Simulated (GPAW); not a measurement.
# Quasiparticle gap of LiCl (P6_3mc) in GPAW, part 2 of 2

Wanted: ground state, empty states, screening and self-energy for LiCl (P6_3mc).

GPAW 26.7.0; LDA and many-body steps on it, plane waves. Known limits of the many-body steps: not at the basis limit; coarse k mesh.

So far. Step 3 (Bands along the symmetry lines): The gap is 5.510 eV, as in the run before at this level. Step 4 (Empty states on the mesh, 3×3×2 mesh, 399 bands): On this mesh the gap is 5.510 eV.

## Step 5: Screening and self-energy, 3×3×2 mesh, 181 bands, screening to 96 eV

G0W0 replaces the xc potential by the self-energy, built once from these orbitals. Only a window of levels is corrected, while the sums run over the empty bands that the input names.

This step: G0W0 on LDA, plane waves, PAW.

Contents of run.py:

```python
import json
import numpy as np
from gpaw.mpi import world
from gpaw.response.g0w0 import G0W0

gw = G0W0('full.gpw',
    filename='gw',
    kpts=[0],
    bands=(6, 10),
    ecut=96,
    nbands=181,
    integrate_gamma='WS',
    ppa=True)
gw.calculate()
res = {mode: {k: v for k, v in r.items() if k != 'sigma_eskwn'}
       for mode, r in gw.all_results.items()}

if world.rank == 0:
    with open('result.json', 'w') as f:
        json.dump(res, f, default=lambda x: x.tolist())
```

Run with:

```sh
mpirun -n 4 gpaw python run.py
```

Numbers of over 12 decimals in the logs are rounded to 6 here.

Log:

```text
Using integrator: PointIntegrator
FrequencyGridDescriptor(from 0.000+0.000j to 0.000+27.211j eV, 2 points)
Nonperiodic BCs:  [False False False]
Using integrator: PointIntegrator
FrequencyGridDescriptor(from 0.000+0.000j to 0.000+27.211j eV, 2 points)
Nonperiodic BCs:  [False False False]
  ___  _ _ _
 |   || | | |
 | | || | | |
 |__ ||_____|
 |___|

BZ k-points: Symmetries present (total): 6

  [... matrices ...]
18 k-points: 3 x 3 x 2 Monkhorst-Pack grid + [0.000000,0.000000,1/4]
6 k-points in the irreducible part of the Brillouin zone
       k-points in crystal coordinates                weights
   0:     0.00000000    0.00000000    0.00000000          1/18
   1:     0.00000000    0.00000000    0.50000000          1/18
   2:     0.33333333    0.00000000    0.00000000          6/18
   3:     0.33333333    0.00000000    0.50000000          6/18
   4:     0.33333333    0.33333333    0.00000000          2/18
   5:     0.33333333    0.33333333    0.50000000          2/18

Distributing spins, k-points and bands (1 x 1 x 4) over 4 processes
Number of blocks: 1

Quasi particle states:
k-points (IBZ indices): [0]
Band range: (6, 10)
  [... matrices ...]
Computational parameters:
Plane wave cut-off: 96 eV
Number of bands: 181
Coulomb cutoff: None
Broadening: 0.1 eV

fxc modes: GW
Kernel: RPA
Using Godby-Needs plasmon-pole approximation:
  Fitting energy: i*E0, E0 = 1.000 Hartree
Summing all q:

Calculating screened Coulomb potential
No Coulomb truncation
FrequencyGridDescriptor(from 0.000+0.000j to 0.000+27.211j eV, 2 points)
Removing empty qpoint cache files...

Calculating chi0 body with:
    Ground state adapter containing:
    Number of spins: 1
    Number of kpoints: 18
    Number of irreducible kpoints: 6
    Number of completely occupied states: 8
    Number of partially occupied states: 8
    Occupied states memory: 2.53125 M / cpu

    Linear response parametrization:
    q_c: [0.0, 0.0, 0.0]
    Number of frequency points: 2
    Planewave cutoff: 96.0
    Number of bands: 181
    Number of planewaves: 185
    Broadening (eta): 1e-06
    comm.size: 4
    kncomm.size: 4
    blockcomm.size: 1

    Memory estimate of potentially large arrays:
        chi0_wGG: 1.044464 M / cpu
Integrating chi0 body.

Symmetries of q_c:
    Direct symmetries (Uq -> q): 6
    Indirect symmetries (TUq -> q): 6
In total 12 allowed symmetries.

  [... matrices ...]
6 groups of equivalent kpoints. 66.666667% reduction.

Integral kind: response function
Integrating chi0 head and wings.

Symmetries of q_c:
    Direct symmetries (Uq -> q): 6
    Indirect symmetries (TUq -> q): 6
In total 12 allowed symmetries.

  [... matrices ...]
6 groups of equivalent kpoints. 66.666667% reduction.

Integral kind: response function wings

Calculating chi0 body with:
    Ground state adapter containing:
    Number of spins: 1
    Number of kpoints: 18
    Number of irreducible kpoints: 6
    Number of completely occupied states: 8
    Number of partially occupied states: 8
    Occupied states memory: 2.53125 M / cpu

    Linear response parametrization:
[... the further q-points ...]

Results:
f:      Occupation numbers
eps:     KS-eigenvalues [eV]
vxc:     KS vxc [eV]
exx:     Exact exchange [eV]
sigma:   Self-energies [eV]
dsigma:  Self-energy derivatives
Z:       Renormalization factors
qp:      QP-energies [eV]

k-point 0 (0): (0.000, 0.000, 0.000)                GW
band       f     eps     vxc     exx   sigma  dsigma       Z      qp
                                                                   GW
   6   1.000  -1.437 -16.885 -21.120   2.084  -0.229   0.814  -3.187
   7   1.000  -1.419 -16.902 -21.089   2.062  -0.229   0.814  -3.148
   8   0.000   4.091  -8.932  -4.589  -2.956  -0.160   0.862   5.286
   9   0.000   6.379  -9.181  -4.401  -3.087  -0.166   0.858   7.832
```

Run time: 20 s. Hardware: 4 MPI ranks of Arm Neoverse V1, shared host; peak memory 1.3 GiB.

This step gave:

```
G0W0 gap on the points computed              : 8.434 eV
least direct G0W0 gap on the computed points : 8.434 eV
Z at the valence top                         : 0.8138
Z at the conduction bottom                   : 0.8619
starting gap on the mesh                     : 5.510 eV
k of the valence top                         : 0, 0, 0
k of the conduction bottom                   : 0, 0, 0
```

The gap on the mesh goes from 5.51 eV to 8.43 eV, a correction of +2.92 eV.

Limits: finite bands, cutoff and mesh; coarse k mesh. v1 is the top filled band, c1 the lowest empty one. Levels before and after the correction, in eV, zero at the valence-band top of each column:

```tsv
	conduction bottom	valence top
Kohn-Sham	5.51	0.00
G0W0	8.43	0.00
```

```tsv
	level	energy (eV)
Kohn-Sham	Γ v2	-0.018
Kohn-Sham	Γ v1	0.000
Kohn-Sham	Γ c1	5.510
Kohn-Sham	Γ c2	7.798
G0W0	Γ v2	-0.039
G0W0	Γ v1	0.000
G0W0	Γ c1	8.434
G0W0	Γ c2	10.980
```

## Step 6: Where the time went

Times are wall times on 4 MPI ranks of Arm Neoverse V1, shared host, good to a factor of about two.

```tsv
step	time	share	memory (GiB)
ground state	8.2 s	9 %	0.68
bands along the symmetry lines	17 s	18 %	0.8
empty states on the mesh	47 s	51 %	2.7
screening and self-energy	20 s	22 %	1.3
```

## Step 7: Outcome

- LDA gap: 5.51 eV, direct
- G0W0 gap on the mesh: 8.43 eV
- GW settings: 3×3×2 mesh, 181 bands, screening to 96 eV, Godby-Needs plasmon pole
- known limits: not at the basis limit; coarse k mesh

**Reading.** G0W0 moves the gap on the mesh from 5.51 eV to 8.43 eV (+2.92 eV), with Z of 0.81 and 0.86 at the edges. Only 1 of the mesh's irreducible points was corrected, so a valley elsewhere could overtake. The dearest step here is «empty states on the mesh». Bands and cutoff are finite, so the gap is not at the basis limit. The miss can reach some tenths of an eV and take either sign; the mesh is an error of its own. These stock PAW sets were not made for GW. In the G0W0 run levels were corrected at 1 k point alone, so a gap called «on the mesh» is the least over those, and an edge elsewhere would be missed. The 3×3×2 mesh is coarse for this cell, which bears on the long-range parts of exchange and screening.

[Paths, hosts, dates, memory and timing lines, banners, echoed tables and standing remarks are left out of the program output.]

[Logs are printed without paths, hosts, clocks, repeated set-up lines and the standing remarks that a program may print on its own settings, such as how far it seeks lower states.]

[Runs of the session that timed out or met a known fault of the program may be left out.]

[Hosts, paths, dates, database ids (printed as entryN), source tags and the programs' standing remarks are cut or masked in the printed files.]
